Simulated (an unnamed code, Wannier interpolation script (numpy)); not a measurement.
# W: Hall response under strain

Aim: follow the Hall conductivities of W as the cell is strained.

Main program and level: unnamed code; PBE, plane waves, spinors with spin–orbit coupling; Wannier interpolation.

### 1. The starting structure

The structure is cubic, space group Im-3m (No. 229). Conventional cell: a = 3.165 Å, b = 3.165 Å, c = 3.165 Å, α = 90.00°, β = 90.00°, γ = 90.00°. Nearest to W lie 8 W at 2.74 Å.

The cell is taken from the Crystallography Open Database. 

### 2. The state with spin–orbit coupling, the unnamed code

A spin Hall current needs spin–orbit coupling here, so the states are spinors from the start. The run fixes the density and the energy scale for the windows of the Wannier step. A path through the zone is solved too, as a test for the model.

The input, input.yaml:

```yaml
crystal:
  lattice:
    - [-1.582345, 1.582345, 1.582345]
    - [1.582345, -1.582345, 1.582345]
    - [1.582345, 1.582345, -1.582345]
  atoms:
    - { symbol: W, position: [0.0, 0.0, 0.0] }
kpoints:
  mp_grid: { grid: [9, 9, 9] }
  band_path:
    path:
      - [0.0, 0.0, 0.0]
      - [0.5, -0.5, 0.5]
      - [0.0, 0.0, 0.5]
      - [0.0, 0.0, 0.0]
      - [0.25, 0.25, 0.25]
      - [0.5, -0.5, 0.5]
    npoints: 15
scf:
  occupations: { method: fermi_dirac, width: 0.05 }
  n_extra_bands: 14
  max_iter: 120
hamiltonian:
  xc: pbe
magnetization:
  noncollinear: true
  spin_orbit: true
output:
  write_bands: true
  eigenvalues: true
checkpoint:
  write: ck
```

Started as:

```console
$ dft run input.yaml --threads 2 --pin off --max-ram 5120MiB --backend cpu --events-out ev --progress --plain --runs-dir out
```

Numbers of over 12 decimals in the logs are rounded to 6 here.

Log:

```text
scf.n_extra_bands = 14 over 14 filled bands (N_el = 14.0): the run solves 28 bands
Engine: dft, aarch64-unknown-linux-gnu
Pseudopotentials: kind: paw_fr
Pseudopotential: W, paw_fr, valence charge 14, recommended cutoff 420 eV (normal), W.paw#standard-fr
Functional definition: PBE
  parameter kappa = 0.804
  parameter beta = 0.066725
  exchange = pbe_x(kappa = kappa, mu = beta*pi^2/3)
[...]
k-point 0: bands = [... 10 lower, 21.2179, 21.2179, 21.2179, 21.2179, 21.7296, 21.7296, 24.9638, 24.9638, ... 10 higher]
  k-point 1: bands = [... 10 lower, 20.9804, 20.9804, 21.2407, 21.2407, 22.0641, 22.0641, 24.4920, 24.4920, ... 10 higher]
  k-point 2: bands = [... 10 lower, 20.2679, 20.2679, 20.8093, 20.8093, 23.6323, 23.6323, 24.2281, 24.2281, ... 10 higher]
  k-point 34: bands = [... 10 lower, 17.0311, 17.0311, 26.2073, 26.2073, 26.8587, 26.8587, 27.6665, 27.6665, ... 10 higher]
[key lines of the parts left out:]
SCF converged after 7 iterations
Magnetization: |M| = 0.0000 μB,  M = (+0.0000, +0.0000, +0.0000) μB
Free energy (F): -10409.493450 eV
Fermi energy:    22.736658 eV
```

Elapsed: 2.6 s, on 2 threads of Arm Neoverse V2, shared host; peak memory 0.3 GiB.

Read from the output:

- Fermi energy: 22.74 eV

The run, held to time reversal, converged; its Fermi energy lies at 22.74 eV on this program's zero.

### 3. Wannier functions

Hall sums need up to millions of k-points, far too many to solve directly. Wannier functions carry the Hamiltonian from a coarse mesh to any point. States in the frozen window are kept exactly on the mesh, and the wide outer window gives the s and p orbitals states to project on.

Trial orbitals: W 6s, W 6p and W 5d (18 spinor functions). The windows are counted from the Fermi energy of the run before: outer to 39.4 eV above it, frozen to 3.0 eV.

input.yaml, the sections that differ from step 2:

```yaml
kpoints:
  mp_grid: { grid: [9, 9, 9] }
checkpoint:
  read: ck
output:
  wannier:
    kmesh: [6, 6, 6]
    projections:
      - { species: W, l: s, shell: 6 }
      - { species: W, l: p, shell: 6 }
      - { species: W, l: d, shell: 5 }
    seedname: w
    disentanglement: { window: [12.87, 62.17], frozen_window: [12.87, 25.74] }
# crystal, scf, hamiltonian, magnetization: as in step 2
```

Log:

```text
W: the file doesn't list 6p, so it is added from the neutral free atom; the dataset's partial waves leave at most 4.2e-4 of an orbital's norm unspanned inside its sphere
[...]
Crystal: 1 atoms, lattice volume = 15.848 Å³
Basis set: ecut = 420 eV, 321 PW (Γ)
Bands: 28, of which v1, the nominal top of the filled ones, is band 14 counted from 1 (13 counted from 0)
[...]
k-point 0: bands = [... 10 lower, 21.2179, 21.2179, 21.2179, 21.2179, 21.7296, 21.7296, 24.9638, 24.9638, ... 10 higher]
  k-point 1: bands = [... 10 lower, 20.9804, 20.9804, 21.2407, 21.2407, 22.0641, 22.0641, 24.4920, 24.4920, ... 10 higher]
  k-point 2: bands = [... 10 lower, 20.2679, 20.2679, 20.8093, 20.8093, 23.6322, 23.6322, 24.2281, 24.2281, ... 10 higher]
  k-point 34: bands = [... 10 lower, 17.0311, 17.0311, 26.2073, 26.2073, 26.8587, 26.8587, 27.6665, 27.6665, ... 10 higher]
[key lines of the parts left out:]
SCF converged after 2 iterations
Magnetization: |M| = 0.0000 μB,  M = (+0.0000, +0.0000, +0.0000) μB
Free energy (F): -10409.493450 eV
Fermi energy:    22.736656 eV
```

Run time: 9.3 s. Hardware: 2 threads; peak memory 0.65 GiB.

The run wrote the overlaps, projections and energies for the next step.

### 4. Interpolation on dense meshes

The spin Berry curvature peaks sharply where spin–orbit coupling splits states near the Fermi energy, so the sum is repeated on finer meshes, and a temperature smooths the occupation step.

A script picks the subspace from the projections, lowers the spread by a short descent, and takes spin and orbital operators from the orthonormalised projections. Pairs of states closer than 0.02 eV are damped in the spin and orbital sums (the key broadening serves the optics alone). Meshes are rounded to multiples of the Wannier mesh, and the results are averaged over the point group, which imposes its zeros and equalities. The tops of the windows are set anew from the energies on the Wannier mesh. The key l_leaves_out drops the listed p shells from the orbital operator. 

The input, berry.in:

```
seed = w
model = projections
fermi_energy = 22.73666
temperature = 100
threads = 2
electrons = 6
meshes = 36 36 36  72 72 72  114 114 114
reduce_mesh = true
outer_window = 12.87 60.01
frozen_window = 12.87 25.74
subspace_iterations = 15
spread_steps = 150
start = atomic
l_leaves_out = 2  # p shells of the metals
broadening = 0.1
bands_file = bands.tsv
path = 0 0 0  0.5 -0.5 0.5  0 -0 0.5  0 0 0  0.25 0.25 0.25  0.5 -0.5 0.5
check_window = 1.5
```

Started as:

```console
$ python berry.py berry.in
```

Log:

```text
Wannier interpolation of Berry-phase quantities

 bands 44, functions 18, k-points 216 (6 6 6), neighbours 12
 states in the outer window: 28 to 34; frozen: 4 to 12
 subspace: Omega_I = 17.3750 A^2 after 15 iterations; least singular value of the projections 4.83e-02; spread descent 28 steps; share on the trial orbitals 0.9904
 total spread 28.4125 A^2
   n      centre (A)                     spread (A^2)
   1    0.0000    0.0000    0.0000     1.8787
   2    0.0000    0.0000    0.0000     1.8787
   3    0.0000    0.0000    0.0000     2.3433
   4    0.0000    0.0000    0.0000     2.3433
   5    0.0000    0.0000    0.0000     2.3437
   6    0.0000    0.0000    0.0000     2.3437
[...]
sums are averaged over 96 operations of the point group (48 with time reversal)
 Fermi level of the model for 6 electrons at 100 K: 22.6528 eV (-84 meV from the typed one)

 bands on the path within 1.5 eV of the Fermi level: miss against the run's own, r.m.s. 11.7 meV, largest 46 meV (308 levels)
 model ready after 8 s

 anomalous Hall conductivity at the Fermi level (S/cm)
   mesh            T = 0: yz          zx          xy    |  T: yz          zx          xy       seconds   points summed
   36   36   36          0.0         0.0         0.0  |         0.0         0.0         0.0      11.3     46656
   72   72   72          0.0         0.0         0.0  |         0.0         0.0         0.0       3.9     15552
  114  114  114          0.0         0.0         0.0  |         0.0         0.0         0.0      11.5     47520
 mesh 36 36 36: spin Hall z:xy x:yz y:zx    -816.2    -816.2    -816.2; orbital    4463.5    4463.5    4463.5; Nernst   0.000   0.000   0.000
 mesh 72 72 72: spin Hall z:xy x:yz y:zx    -820.3    -820.3    -820.3; orbital    4463.3    4463.3    4463.3; Nernst   0.000   0.000   0.000
 mesh 114 114 114: spin Hall z:xy x:yz y:zx    -816.8    -816.8    -816.8; orbital    4464.2    4464.2    4464.2; Nernst   0.000   0.000   0.000
 largest part removed by the averaging on the shifted mesh 36 36 36 (noise of model and mesh): ahc 0, shc 8, ohc 48

 at the Fermi level, T = 100 K: states below 5.997, density of states 0.350 /eV a cell
[...]
plasma energies xx yy zz (eV):    6.445    6.445    6.445
[...]
spin Hall conductivity ((hbar/e) S/cm); rows current, columns field
   x         0.0        0.0        0.0
             0.0        0.0     -816.8
             0.0      816.8        0.0
   y         0.0        0.0      816.8
             0.0        0.0        0.0
          -816.8        0.0        0.0
   z         0.0     -816.8        0.0
           816.8        0.0        0.0
             0.0        0.0        0.0
 orbital (atom-centred) Hall conductivity ((hbar/e) S/cm); rows current, columns field
   x         0.0        0.0        0.0
             0.0        0.0     4464.2
             0.0    -4464.2        0.0
   y         0.0        0.0    -4464.2
             0.0        0.0        0.0
          4464.2        0.0        0.0
   z         0.0     4464.2        0.0
         -4464.2        0.0        0.0
             0.0        0.0        0.0
[...]
done after 34 s
```

Run time: 35 s. Hardware: 2 threads; peak memory 0.42 GiB; 63 s of CPU time.

Counting electrons on the dense mesh moves the Fermi energy by -84 meV from the typed one; the mesh and smearing of the self-consistent run and the miss of the model all enter. All sums of the script use the moved value.

The model follows the run's bands within 1.5 eV of the Fermi energy to 12 meV r.m.s. and 46 meV at worst, inside the 50 and 400 meV that were set as limits.

On the meshes from coarse to fine the spin Hall component z:xy at 100 K reads -816, -820 and -817 (hbar/e) S/cm. The last step changes it by under 1 %, so at the Fermi energy the sum has settled for this model.

T = 100 K, mesh [114, 114, 114]. Table of spin Hall conductivity, z:xy = x:yz = y:zx by shift of the Fermi energy, zero at the neutral filling:

| shift of the Fermi energy (eV) | spin Hall conductivity, z:xy = x:yz = y:zx ((hbar/e) S/cm) |
| --- | --- |
| -1.50 | -564 |
| -1.40 | -710 |
| -1.30 | -815 |
| -1.20 | -902 |
| -1.10 | -969 |
| -1.00 | -1030 |
| -0.90 | -1083 |
| -0.80 | -1098 |
| -0.65 | -1050 |
| -0.55 | -1016 |
| -0.45 | -982 |
| -0.35 | -947 |
| -0.25 | -909 |
| -0.15 | -873 |
| -0.05 | -835 |
| 0.00 | -817 |
| 0.05 | -800 |
| 0.15 | -766 |
| 0.25 | -721 |
| 0.35 | -659 |
| 0.45 | -598 |
| 0.55 | -546 |
| 0.65 | -498 |
| 0.80 | -446 |
| 0.90 | -416 |
| 1.00 | -392 |
| 1.10 | -365 |
| 1.20 | -350 |
| 1.30 | -330 |
| 1.40 | -313 |
| 1.50 | -289 |

### 5. The state with spin–orbit coupling, the unnamed code

The cell is changed (axial strain +0.080, counted from the unstrained cell), and the chain is run anew.

The cell differs from the one that the last finished run ended in (a 2.741 → 2.749 Å, b 2.741 → 2.749 Å, c 2.741 → 2.749 Å, α 109.5 → 112.7°, β 109.5 → 112.7°, γ 109.5 → 103.1°).

input.yaml, the sections that differ from step 3:

```yaml
crystal:
  lattice:
    - [-1.52261219, 1.52261219, 1.7089326]
    - [1.52261219, -1.52261219, 1.7089326]
    - [1.52261219, 1.52261219, -1.7089326]
  atoms:
    - { symbol: W, position: [0.0, 0.0, 0.0] }
kpoints:
  mp_grid: { grid: [10, 10, 10] }
  band_path:
    path:
      - [0.0, 0.0, 0.0]
      - [0.0, 0.0, 0.5]
      - [0.25, 0.25, 0.25]
      - [0.0, 0.5, 0.0]
      - [0.0, 0.0, 0.0]
      - [0.5, 0.5, -0.5]
    npoints: 15
output:
  write_bands: true
  eigenvalues: true
checkpoint:
  write: ck
# scf, hamiltonian, magnetization: as in step 3
```

Started as:

```console
$ dft run input.yaml --threads 2 --pin off --max-ram 5120MiB --backend cpu --events-out ev --progress --plain --runs-dir out
```

Log:

```text
[...]
Crystal: 1 atoms, lattice volume = 15.848 Å³
Basis set: ecut = 420 eV, 329 PW (Γ)
Bands: 28, of which v1, the nominal top of the filled ones, is band 14 counted from 1 (13 counted from 0)
Symmetry: 16 space group operations + 16 with time reversal
[...]
k-points: 102 of 1000
Projection manifold: j_resolved (fully-relativistic pseudo-atomic orbitals)
[...]
k-point 0: bands = [... 10 lower, 20.9116, 20.9116, 21.1804, 21.1804, 22.4777, 22.4777, 23.9188, 23.9188, ... 10 higher]
  k-point 1: bands = [... 10 lower, 20.6677, 20.6677, 21.4979, 21.4979, 22.2981, 22.2981, 24.0364, 24.0364, ... 10 higher]
  k-point 2: bands = [... 10 lower, 19.8553, 19.8553, 21.3907, 21.3907, 23.0098, 23.0098, 24.4117, 24.4117, ... 10 higher]
  k-point 101: bands = [... 10 lower, 16.9870, 16.9870, 27.4230, 27.4230, 27.7857, 27.7857, 28.2587, 28.2587, ... 10 higher]
[key lines of the parts left out:]
SCF converged after 6 iterations
Magnetization: |M| = 0.0000 μB,  M = (+0.0000, +0.0000, +0.0000) μB
Free energy (F): -10409.354119 eV
Fermi energy:    22.704045 eV
```

Run time: 4.3 s. Hardware: 2 threads; peak memory 0.37 GiB; 8.4 s of CPU time.

Numbers from this step:

- Fermi energy: 22.70 eV

The run, held to time reversal, converged; its Fermi energy lies at 22.70 eV on this program's zero.

### 6. The Wannier set

The Wannier step is made anew for this run.

Trial orbitals: W 6s, W 6p and W 5d (18 spinor functions). The windows are counted from the Fermi energy of the run before: outer to 39.4 eV above it, frozen to 3.0 eV.

input.yaml, the sections that differ from step 5:

```yaml
kpoints:
  mp_grid: { grid: [10, 10, 10] }
checkpoint:
  read: ck
output:
  wannier:
    kmesh: [6, 6, 6]
    projections:
      - { species: W, l: s, shell: 6 }
      - { species: W, l: p, shell: 6 }
      - { species: W, l: d, shell: 5 }
    seedname: w
    disentanglement:
      window: [12.87, 62.14]
      frozen_window: [12.87, 25.7]
      conv_tol: 1.0e-07
      mix: 0.5
    minimise: true
    conv_tol: 1.0e-05
    max_iter: 1500
    write_tb: true
# crystal, scf, hamiltonian, magnetization: as in step 5
```

Log:

```text
[...]
Crystal: 1 atoms, lattice volume = 15.848 Å³
Basis set: ecut = 420 eV, 329 PW (Γ)
Bands: 28, of which v1, the nominal top of the filled ones, is band 14 counted from 1 (13 counted from 0)
Symmetry: 16 space group operations + 16 with time reversal
[...]
k-points: 102 of 1000
Projection manifold: j_resolved (fully-relativistic pseudo-atomic orbitals)
[...]
WARN: <dir> 1834 periodic images of 1834 elements of H(R) lie 4.88e-4 to 1.95e-3 Å beyond their element's nearest image, near the 9.77e-4 Å window within which an element is shared among its images; whether they share it moves the interpolated H(k) by 3.5e-2 eV (Frobenius norm, root mean square over the Brillouin zone); at the model's own mesh points H(k) does not change
[key lines of the parts left out:]
SCF converged after 2 iterations
Magnetization: |M| = 0.0000 μB,  M = (+0.0000, +0.0000, +0.0000) μB
Free energy (F): -10409.354119 eV
Fermi energy:    22.704049 eV
```

It took 29 s on 2 threads; peak memory 0.66 GiB.

Read from the output:

| Property | Result |
| --- | --- |
| gauge-invariant spread | 17.11 Å² |
| total spread | 20.71 Å² |
| line searches of the spread | 36 |
| subspace iterations | 1017 |
| mean miss of frozen states between mesh points | 0.006431 eV |

### 7. Sums over the zone

The script again builds its own model from the overlaps and sums it.

The input, berry.in:

```
seed = w
model = projections
fermi_energy = 22.70405
temperature = 100
threads = 2
electrons = 6
meshes = 30 30 30  60 60 60  96 96 96
reduce_mesh = true
outer_window = 12.87 59.72
frozen_window = 12.87 25.70
subspace_iterations = 15
spread_steps = 150
start = atomic
broadening = 0.1
bands_file = bands.tsv
path = 0 0 0  -0 0 0.5  0.25 0.25 0.25  -0 0.5 0  0 0 0  0.5 0.5 -0.5
check_window = 1.5
```

Started as:

```console
$ python berry.py berry.in
```

Log:

```text
Wannier interpolation of Berry-phase quantities

 bands 44, functions 18, k-points 216 (6 6 6), neighbours 12
 states in the outer window: 26 to 34; frozen: 4 to 12
 subspace: Omega_I = 17.5728 A^2 after 15 iterations; least singular value of the projections 4.94e-02; spread descent 124 steps; share on the trial orbitals 0.9904
 total spread 21.6261 A^2
   n      centre (A)                     spread (A^2)
   1   -0.0003   -0.8210   -0.0001     1.3381
   2   -0.8209    0.0000   -0.0001     1.3381
   3   -0.0002    0.0001    0.8498     1.2482
   4   -0.0001   -0.0002    0.8498     1.2482
   5    0.8208   -0.0001   -0.0002     1.3382
   6    0.8209    0.0000   -0.0004     1.3383
[...]
sums are averaged over 32 operations of the point group (16 with time reversal)
 Fermi level of the model for 6 electrons at 100 K: 22.6322 eV (-72 meV from the typed one)

 bands on the path within 1.5 eV of the Fermi level: miss against the run's own, r.m.s. 23.7 meV, largest 73 meV (444 levels)
 model ready after 15 s

 anomalous Hall conductivity at the Fermi level (S/cm)
   mesh            T = 0: yz          zx          xy    |  T: yz          zx          xy       seconds   points summed
   30   30   30          0.0         0.0         0.0  |         0.0         0.0         0.0       6.8     27000
   60   60   60          0.0         0.0         0.0  |         0.0         0.0         0.0       5.5     22032
   96   96   96          0.0         0.0         0.0  |         0.0         0.0         0.0      18.6     75384
 mesh 30 30 30: spin Hall z:xy x:yz y:zx    -863.8    -971.0    -944.6; orbital    4668.1    4969.5    4880.6; Nernst   0.000   0.000   0.000
 mesh 60 60 60: spin Hall z:xy x:yz y:zx    -869.9    -965.0    -940.2; orbital    4674.2    4969.5    4877.2; Nernst   0.000   0.000   0.000
 mesh 96 96 96: spin Hall z:xy x:yz y:zx    -869.9    -972.6    -945.2; orbital    4670.1    4971.1    4879.7; Nernst   0.000   0.000   0.000
 largest part removed by the averaging on the shifted mesh 30 30 30 (noise of model and mesh): ahc 0, shc 12, ohc 19

 at the Fermi level, T = 100 K: states below 5.999, density of states 0.555 /eV a cell
[...]
plasma energies xx yy zz (eV):    7.524    7.524    6.858
[...]
spin Hall conductivity ((hbar/e) S/cm); rows current, columns field
   x         0.0        0.0        0.0
             0.0        0.0     -972.6
             0.0      945.2        0.0
   y         0.0        0.0      972.6
             0.0        0.0        0.0
          -945.2        0.0        0.0
   z         0.0     -869.9        0.0
           869.9        0.0        0.0
             0.0        0.0        0.0
 orbital (atom-centred) Hall conductivity ((hbar/e) S/cm); rows current, columns field
   x         0.0        0.0        0.0
             0.0        0.0     4971.1
             0.0    -4879.7        0.0
   y         0.0        0.0    -4971.1
             0.0        0.0        0.0
          4879.7        0.0        0.0
   z         0.0     4670.1        0.0
         -4670.1        0.0        0.0
             0.0        0.0        0.0
[...]
done after 46 s
```

Wall time 46 s (2 threads); peak memory 0.42 GiB; 80 s of CPU time.

Counting electrons on the dense mesh moves the Fermi energy by -72 meV from the typed one; the mesh and smearing of the self-consistent run and the miss of the model all enter. All sums of the script use the moved value.

The model follows the run's bands within 1.5 eV of the Fermi energy to 24 meV r.m.s. and 73 meV at worst, inside the 50 and 400 meV that were set as limits.

On the meshes from coarse to fine the spin Hall component z:xy at 100 K reads -864, -870 and -870 (hbar/e) S/cm. The last step changes it by under 1 %, so at the Fermi energy the sum has settled for this model.

[end of part 1 of 2]

[Logs and program files are shortened in this print: banners, set-up blocks, solver, clock and traceback lines can be left out without a mark of their own.]

[Logs are printed without paths, hosts, clocks, repeated set-up lines and the standing remarks that a program may print on its own settings, such as how far it seeks lower states.]

[Hosts, paths, dates, database ids (printed as entryN), source tags and the programs' standing remarks are cut or masked in the printed files.]

[Where a cell is said to come from a database of computed structures, the database is the Materials Project.]

[Lattice constants of own cells that a recipe calls measured were typed without a cited source.]
